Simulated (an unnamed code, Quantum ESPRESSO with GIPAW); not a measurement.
**AlCl3: NMR parameters from first principles**

Wanted: NMR shieldings for each site of AlCl3.

Main program and level: Quantum ESPRESSO with GIPAW 8.0dev (patched build); DFT, PBEsol, plane-wave PAW (pslibrary 1.0.0 recipes), scalar-relativistic, GIPAW; a patched development version of the program.

## 1. Starting point

The structure is monoclinic, space group C2/m (No. 12). Conventional cell: a = 5.914 Å, b = 10.234 Å, c = 6.148 Å, α = 90.00°, β = 108.25°, γ = 90.00°. Nearest to Cl lie 2 Al at 2.32 Å. Nearest to Al lie 6 Cl at 2.32 Å. Farther neighbours and most contacts between anions are not listed.

The cell is an entry of the Crystallography Open Database.

This structure had its atoms relaxed beforehand (DFT, PBEsol, plane-wave PAW (pslibrary 1.0.0 recipes), Quantum ESPRESSO with GIPAW), starting from the database entry, since shieldings follow bond lengths closely.

## 2. The SCF step

The shielding is a linear response of the occupied states, which this run provides. It is converged far beyond what an energy needs, since the response uses the wavefunctions themselves. No empty states are asked for: the response is solved without them. The mesh has a spacing of 0.43 Å⁻¹ at most. The PAW files were made with ld1.x from the pslibrary 1.0.0 recipes, with GIPAW reconstruction switched on.

scf.in reads:

```
&control
  calculation = 'scf'
  prefix = 'x'
  outdir = './tmp/'
  pseudo_dir = './'
/
&system
  ibrav = 0
  nat = 8
  ntyp = 2
  ecutwfc = 55
  ecutrho = 330
  nbnd = 24
/
&electrons
  conv_thr = 1.0d-10
  mixing_beta = 0.7
  electron_maxstep = 100
/
ATOMIC_SPECIES
  Cl 35.450 Cl.pbesol-n-kjpaw_psl.1.0.0-gipaw.UPF
  Al 26.982 Al.pbesol-n-kjpaw_psl.1.0.0-gipaw.UPF
CELL_PARAMETERS angstrom
  2.95700000 -5.11700000 0.00000000
  2.95700000 5.11700000 0.00000000
  -1.92533108 0.00000000 5.83875023
ATOMIC_POSITIONS crystal
  Cl 0.78414190 0.78414190 0.77209043
  Cl 0.21585810 0.21585810 0.22790957
  Cl 0.42646723 0.06951725 0.77384515
  Cl 0.93048275 0.57353277 0.22615485
  Cl 0.57353277 0.93048275 0.22615485
  Cl 0.06951725 0.42646723 0.77384515
  Al 0.16656727 0.83343273 0.00000000
  Al 0.83343273 0.16656727 0.00000000
K_POINTS automatic
  3 3 3 0 0 0
```

Launch:

```bash
$ mpirun -np 4 pw.x -nk 4 -in scf.in > scf.out
```

Log:

```text
using ibrav=0 with symmetry is DISCOURAGED, use correct ibrav instead

     bravais-lattice index     =            0
     lattice parameter (alat)  =      11.1682  a.u.
     unit-cell volume          =    1192.3760 (a.u.)^3
     number of atoms/cell      =            8
     number of atomic types    =            2
     number of electrons       =        48.00
     number of Kohn-Sham states=           24
     kinetic-energy cutoff     =      55.0000  Ry
     charge density cutoff     =     330.0000  Ry
     scf convergence threshold =      1.0E-10
     mixing beta               =       0.7000
     number of iterations used =            8  plain     mixing
     Exchange-correlation= SLA-PW-PSX-PSC
                           (   1   4  10   8   0   0   0)
[...]
Cl                7.00    35.45000     Cl( 1.00)
     Al                3.00    26.98200     Al( 1.00)

      4 Sym. Ops., with inversion, found
[...]
number of k points=    10
[...]
Dense  grid:   120683 G-vectors     FFT dimensions: (  72,  72,  72)

     Smooth grid:    65749 G-vectors     FFT dimensions: (  54,  54,  60)

     Check: negative core charge=   -0.000001

     Initial potential from superposition of free atoms

     starting charge      47.9956, renormalised to      48.0000
     Starting wfcs are   32 randomized atomic wfcs

     Self-consistent Calculation

     iteration #  1     ecut=    55.00 Ry     beta= 0.70
     Davidson diagonalization with overlap
     ethr =  1.00E-02,  avg # of iterations =  2.0

     Threshold (ethr) on eigenvalues was too large:
     Diagonalizing with lowered threshold

     Davidson diagonalization with overlap
     ethr =  3.59E-04,  avg # of iterations =  3.2

     total energy              =    -545.40782545 Ry
     estimated scf accuracy    <       0.15204135 Ry

     iteration #  2     ecut=    55.00 Ry     beta= 0.70
     Davidson diagonalization with overlap
     ethr =  3.17E-04,  avg # of iterations =  2.3

     total energy              =    -545.44517579 Ry
     estimated scf accuracy    <       0.02782012 Ry

     iteration #  3     ecut=    55.00 Ry     beta= 0.70
[...]
total energy              =    -545.45033349 Ry
     estimated scf accuracy    <       0.00138962 Ry

[...]
total energy              =    -545.45073431 Ry
[...]
iteration # 10     ecut=    55.00 Ry     beta= 0.70
     Davidson diagonalization with overlap
     ethr =  5.01E-12,  avg # of iterations =  4.2

     total energy              =    -545.45073431 Ry
     estimated scf accuracy    <          3.8E-10 Ry

     iteration # 11     ecut=    55.00 Ry     beta= 0.70
     Davidson diagonalization with overlap
     ethr =  7.96E-13,  avg # of iterations =  2.0

     End of self-consistent calculation
     [one-electron energies left out]

!    total energy              =    -545.45073431 Ry
     total all-electron energy =     -6500.044624 Ry
     estimated scf accuracy    <          3.4E-11 Ry

     The total energy is the sum of the following terms:
     one-electron contribution =     -25.59441377 Ry
     hartree contribution      =      36.34461425 Ry
     xc contribution           =     -69.73679788 Ry
     ewald contribution        =    -154.26956652 Ry
     one-center paw contrib.   =    -332.19457040 Ry

     convergence has been achieved in  11 iterations
[...]
JOB DONE.
```

Run time: 34 s. Hardware: 4 MPI ranks of Arm Neoverse V1, shared host; peak memory 0.94 GiB; 2.3 min of CPU time.

It converged in 11 cycles to an estimated accuracy of 3e-11 Ry, on 10 irreducible k-points.

## 3. Magnetic response

A uniform field breaks periodicity, so gipaw.x applies it as a wave of small q and takes the limit. It solves for the first-order states, builds the induced current and gets the field at each nucleus by Biot–Savart; the PAW spheres add what the smooth waves miss near the nuclei. pawproj makes the reconstruction use the PAW data sets' own projectors.

nmr.in reads:

```
&inputgipaw
  job = 'nmr'
  prefix = 'x'
  tmp_dir = './tmp/'
  restart_mode = 'from_scratch'
  verbosity = 'low'
  q_gipaw = 0.01
  spline_ps = .true.
  conv_threshold = 1.0d-14
  use_nmr_macroscopic_shape = .false.
  pawproj(1) = .true.
  pawproj(2) = .true.
/
```

Launch:

```bash
$ mpirun -np 4 gipaw.x -in nmr.in > nmr.out
```

Log:

```text
[banner, memory and clock lines left out]
[a note of our patched build left out]

     Parallelizing q-star over 1 images

     IMPORTANT: XC functional enforced from input :
     Exchange-correlation= PBESOL
                           (   1   4  10   8   0   0   0)
     Any further DFT definition will be discarded
     Please, verify this is what you really want

     Check: negative core charge=   -0.000001
[...]
alpha_pv=     29.5719 eV

     spline_ps is .false., expect some extrapolation errors

     q-space interpolation up to    66.00 Rydberg

     GIPAW job: nmr
     NMR macroscopic correction: no
[...]
Computing the magnetic susceptibility     isolve=0    ethr=  0.1000E-13
     Starting from scratch
     k-point #    1 of    10      pool #  1    cpu time:       1.3
[...]
End of magnetic susceptibility calculation

     f-sum rule (1st term):
           -51.8476          0.0000         -0.0016
            -0.0000        -51.8450          0.0000
            -0.0016          0.0000        -51.8247

     f-sum rule (2nd term):
            -0.8727          0.0000         -0.0000
             0.0000         -0.8726          0.0000
            -0.0000          0.0000         -0.8862

     f-sum rule (should be   -52.7005):
           -52.7203          0.0000         -0.0016
            -0.0000        -52.7176          0.0000
            -0.0016          0.0000        -52.7110

[... susceptibilities left out ...]
     Contributions to the NMR chemical shifts: -------------------------------

     Macroscopic shape contribution in ppm:                    0.00
             0.0000          0.0000          0.0000
             0.0000          0.0000          0.0000
             0.0000          0.0000          0.0000

     Core contribution in ppm:

     Atom  1  Cl  pos: (  0.533149 -0.000000  0.762788)  core sigma:        1049.87
     Atom  2  Cl  pos: (  0.141758 -0.000000  0.225164)  core sigma:        1049.87
     Atom  3  Cl  pos: ( -0.003939 -0.309057  0.764522)  core sigma:        1049.87
     Atom  4  Cl  pos: (  0.678847 -0.309057  0.223430)  core sigma:        1049.87
     Atom  5  Cl  pos: (  0.678847  0.309057  0.223430)  core sigma:        1049.87
     Atom  6  Cl  pos: ( -0.003939  0.309057  0.764522)  core sigma:        1049.87
     Atom  7  Al  pos: (  0.500342  0.577391  0.000000)  core sigma:         765.91
     Atom  8  Al  pos: (  0.500342 -0.577391  0.000000)  core sigma:         765.91

     Bare contribution in ppm:

     Atom  1  Cl  pos: (  0.533149 -0.000000  0.762788)  bare sigma:          46.99
[...]
Atom  2  Cl  pos: (  0.141758 -0.000000  0.225164)  bare sigma:          46.99
[...]
Atom  3  Cl  pos: ( -0.003939 -0.309057  0.764522)  bare sigma:          46.63
[...]
Atom  4  Cl  pos: (  0.678847 -0.309057  0.223430)  bare sigma:          46.63
[...]
Atom  5  Cl  pos: (  0.678847  0.309057  0.223430)  bare sigma:          46.63
[...]
Atom  6  Cl  pos: ( -0.003939  0.309057  0.764522)  bare sigma:          46.63
[...]
Atom  7  Al  pos: (  0.500342  0.577391  0.000000)  bare sigma:         -18.08
[...]
Atom  8  Al  pos: (  0.500342 -0.577391  0.000000)  bare sigma:         -18.08
[...]
Diamagnetic contribution in ppm:

     Atom  1  Cl  pos: (  0.533149 -0.000000  0.762788)  dia sigma:          -8.05
[...]
Atom  2  Cl  pos: (  0.141758 -0.000000  0.225164)  dia sigma:          -8.05
[...]
Atom  3  Cl  pos: ( -0.003939 -0.309057  0.764522)  dia sigma:          -8.05
[...]
Atom  4  Cl  pos: (  0.678847 -0.309057  0.223430)  dia sigma:          -8.05
[...]
Atom  5  Cl  pos: (  0.678847  0.309057  0.223430)  dia sigma:          -8.05
[...]
Atom  6  Cl  pos: ( -0.003939  0.309057  0.764522)  dia sigma:          -8.05
[...]
Atom  7  Al  pos: (  0.500342  0.577391  0.000000)  dia sigma:           1.92
[...]
Atom  8  Al  pos: (  0.500342 -0.577391  0.000000)  dia sigma:           1.92
[...]
Paramagnetic contribution in ppm:

     Atom  1  Cl  pos: (  0.533149 -0.000000  0.762788)  para sigma:        -656.57
[...]
Atom  2  Cl  pos: (  0.141758 -0.000000  0.225164)  para sigma:        -656.57
[...]
Atom  3  Cl  pos: ( -0.003939 -0.309057  0.764522)  para sigma:        -659.20
[...]
Atom  4  Cl  pos: (  0.678847 -0.309057  0.223430)  para sigma:        -659.20
[...]
Atom  5  Cl  pos: (  0.678847  0.309057  0.223430)  para sigma:        -659.20
[...]
Atom  6  Cl  pos: ( -0.003939  0.309057  0.764522)  para sigma:        -659.20
[...]
Atom  7  Al  pos: (  0.500342  0.577391  0.000000)  para sigma:        -224.53
[...]
Atom  8  Al  pos: (  0.500342 -0.577391  0.000000)  para sigma:        -224.53
[...]
Paramagnetic US occ-occ contribution in ppm:

     Atom  1  Cl  pos: (  0.533149 -0.000000  0.762788)  para_oo sigma:          -0.77
[...]
Atom  2  Cl  pos: (  0.141758 -0.000000  0.225164)  para_oo sigma:          -0.77
[...]
Atom  3  Cl  pos: ( -0.003939 -0.309057  0.764522)  para_oo sigma:          -0.77
[...]
Atom  4  Cl  pos: (  0.678847 -0.309057  0.223430)  para_oo sigma:          -0.77
[...]
Atom  5  Cl  pos: (  0.678847  0.309057  0.223430)  para_oo sigma:          -0.77
[...]
Atom  6  Cl  pos: ( -0.003939  0.309057  0.764522)  para_oo sigma:          -0.77
[...]
Atom  7  Al  pos: (  0.500342  0.577391  0.000000)  para_oo sigma:          -0.74
[...]
Atom  8  Al  pos: (  0.500342 -0.577391  0.000000)  para_oo sigma:          -0.74
[...]
Paramagnetic US L_R Q_R contribution in ppm:

     Atom  1  Cl  pos: (  0.533149 -0.000000  0.762788)  para_lq sigma:         160.67
[...]
Atom  2  Cl  pos: (  0.141758 -0.000000  0.225164)  para_lq sigma:         160.67
[...]
Atom  3  Cl  pos: ( -0.003939 -0.309057  0.764522)  para_lq sigma:         160.63
[...]
Atom  4  Cl  pos: (  0.678847 -0.309057  0.223430)  para_lq sigma:         160.63
[...]
Atom  5  Cl  pos: (  0.678847  0.309057  0.223430)  para_lq sigma:         160.63
[...]
Atom  6  Cl  pos: ( -0.003939  0.309057  0.764522)  para_lq sigma:         160.63
[...]
Atom  7  Al  pos: (  0.500342  0.577391  0.000000)  para_lq sigma:           7.93
[...]
Atom  8  Al  pos: (  0.500342 -0.577391  0.000000)  para_lq sigma:           7.93
[...]
Total NMR chemical shifts in ppm: ---------------------------------------
     (adopting the Simpson convention for anisotropy and asymmetry)-----------

     Atom  1  Cl  pos: (  0.533149 -0.000000  0.762788)  Total sigma:         592.13
           507.9437          0.0000         84.7209
            -0.0000        705.3287         -0.0000
            90.5674          0.0000        563.1313

     Cl      1    anisotropy:   -222.72    eta:    0.5247
[...]
Atom  2  Cl  pos: (  0.141758 -0.000000  0.225164)  Total sigma:         592.13
[... its tensor is left out ...]
     Atom  3  Cl  pos: ( -0.003939 -0.309057  0.764522)  Total sigma:         589.11
           650.4791        -85.2059        -43.3048
           -84.6533        555.4617        -75.8846
           -46.6550        -80.5927        561.3829

     Cl      3    anisotropy:   -225.05    eta:    0.4821
[...]
Atom  4  Cl  pos: (  0.678847 -0.309057  0.223430)  Total sigma:         589.11
[... its tensor is left out ...]
     Atom  5  Cl  pos: (  0.678847  0.309057  0.223430)  Total sigma:         589.11
[... its tensor is left out ...]
     Atom  6  Cl  pos: ( -0.003939  0.309057  0.764522)  Total sigma:         589.11
[... its tensor is left out ...]
     Atom  7  Al  pos: (  0.500342  0.577391  0.000000)  Total sigma:         532.40
           535.6013         -0.0000          0.0004
            -0.0000        535.5860          0.0000
             0.1172         -0.0000        526.0192

     Al      7    anisotropy:     -9.58    eta:    0.0025
[...]
Atom  8  Al  pos: (  0.500342 -0.577391  0.000000)  Total sigma:         532.40
[... its tensor is left out ...]
```

Wall time 6.9 min (4 MPI ranks); peak memory 0.56 GiB; 28 min of CPU time.

The f-sum rule is met to 0.020 of 52.7 (0.04 %). Converged shieldings require that this miss be small, but a small miss does not prove them.

From the symmetric part of each tensor, with principal values σ11 ≤ σ22 ≤ σ33: σ_iso is their mean, the span is σ33 − σ11 and the skew 3(σ_iso − σ22)/span. (gipaw.x prints an anisotropy in another convention.)

```tsv
site	atom no.	atoms in cell	σ_iso (ppm)	span (ppm)	skew
Cl(1)	1	2	592.1	261.7	-0.40
Cl(2)	3	4	589.1	261.2	-0.45
Al	7	2	532.4	9.6	-1.00
```

The macroscopic shape term is switched off. For a spherical sample the valence susceptibility of this run would add about 10 ppm to every site, a rough estimate, since the susceptibility converges slowly and lacks part of the PAW terms. Differences within the crystal don't depend on it, but shieldings of different compounds can't be compared to better than a few ppm without it.

In this run the largest span is that of Cl(1) (site symmetry m), with principal values 443.7, 627.4 and 705.3 ppm.

How the isotropic values are made up (ppm). The core part is that of the free atom's core; bare is the current of the smooth valence states; the last two are what the PAW spheres add to the diamagnetic and the paramagnetic current:

```tsv
site	core	bare	reconstruction, dia	reconstruction, para
Cl(1)	1049.9	47.0	-8.1	-496.7
Cl(2)	1049.9	46.6	-8.1	-499.3
Al	765.9	-18.1	1.9	-217.3
```

27Al and 35Cl also have a quadrupolar coupling here. It is not given: on PAW files the efg job of this gipaw.x leaves out the augmentation charge of neighbouring atoms and can miss by tens of per cent.

## 4. NMR parameters by site

Covalently bonded atoms count as neighbours within 1.18 times the sum of their radii. Otherwise a cation's neighbours lie within 1.2 times its shortest bond (1.3 for large cations, each anion's radius taken off where they differ), and an anion's are the cations that count it.

```tsv
site	atom no.	atoms in cell	surroundings	bonds (Å)	σ_iso (ppm)
Cl(1)	1	2	bound to Al2	2.319	592.1
Cl(2)	3	4	bound to Al2	2.318	589.1
Al	7	2	AlCl6	2.318	532.4
```

The 2 Cl sites spread over 3.0 ppm in shielding, from Cl(2) (least shielded) to Cl(1).

## 5. What the settings change

Each row names what was changed: another mesh tests the sampling of the zone; another functional shows how far the paramagnetic term hangs on the exchange-correlation form; another cutoff tests the basis.

Changes of σ_iso (ppm) against the run above (PBEsol, cutoffs 55 and 330 Ry, mesh 3×3×3, 30 min). Times are CPU times of pw.x and gipaw.x together, on 4 MPI ranks of Arm Neoverse V1, shared host; on a shared host they are rough. A run is marked as doubtful where the f-sum miss passes 0.015 electrons, or that much for each three atoms in larger cells (with Tl, Pb, Hg, Bi or Sn a third of that, or a mesh spacing over 0.26 Å⁻¹), or where the susceptibility is unphysically large.

```tsv
run	CPU time	f-sum miss	Cl(1)	Cl(2)	Al
mesh 4×4×3	52 min	0.0055	+7.6	+7.4	+0.3
LDA	31 min	0.023	-33.9	-33.9	-11.4
cutoffs 40 and 240 Ry (coarse on purpose)	17 min	0.021	-0.0	-0.0	-0.0
mesh 2×2×2 (marked)	18 min	0.35	-94.0	-83.5	-5.5
```

The largest move is -94.0 ppm, on Cl(1), from mesh 2×2×2.

## 6. Results

| Item | Value |
| --- | --- |
| 27Al shielding without shape term | 532.4 ppm |
| 35Cl shielding without shape term | 589.1, 592.1 ppm |

27Al has one site (AlCl6), with isotropic shielding 532.4 ppm (shape term left out). A shift needs a reference, δ = σ_ref − σ, fixed on measured compounds; for 27Al of this kind at this level too few were at hand, or they scattered too widely about a line, so none is given. Going to mesh 4×4×3 changes no isotropic shielding by more than 7.6 ppm, a first measure of the error left in that respect. A higher cutoff was not carried through on these files. The cheaper run with cutoffs 40 and 240 Ry takes about 55 % of the time and is off by 0.0070 ppm on Al. The largest change with the functional is 33.9 ppm in absolute shielding; part of that drops out once each functional has its own reference line. This build of gipaw.x prints that it is not audited and that its numbers are no references by themselves. It also reports spline_ps as false although the input sets it; why was not traced.

[Banner, clock, file and message-heading lines were taken out of the pw.x and gipaw.x logs.]

[Logs are printed without paths, hosts, clocks, repeated set-up lines and the standing remarks that a program may print on its own settings, such as how far it seeks lower states.]

[Hosts, paths, dates, database ids (printed as entryN), source tags and the programs' standing remarks are cut or masked in the printed files.]

[Where no reference line passes its bar on scatter, no shift is given, so a measured shift of this compound may stand uncompared.]
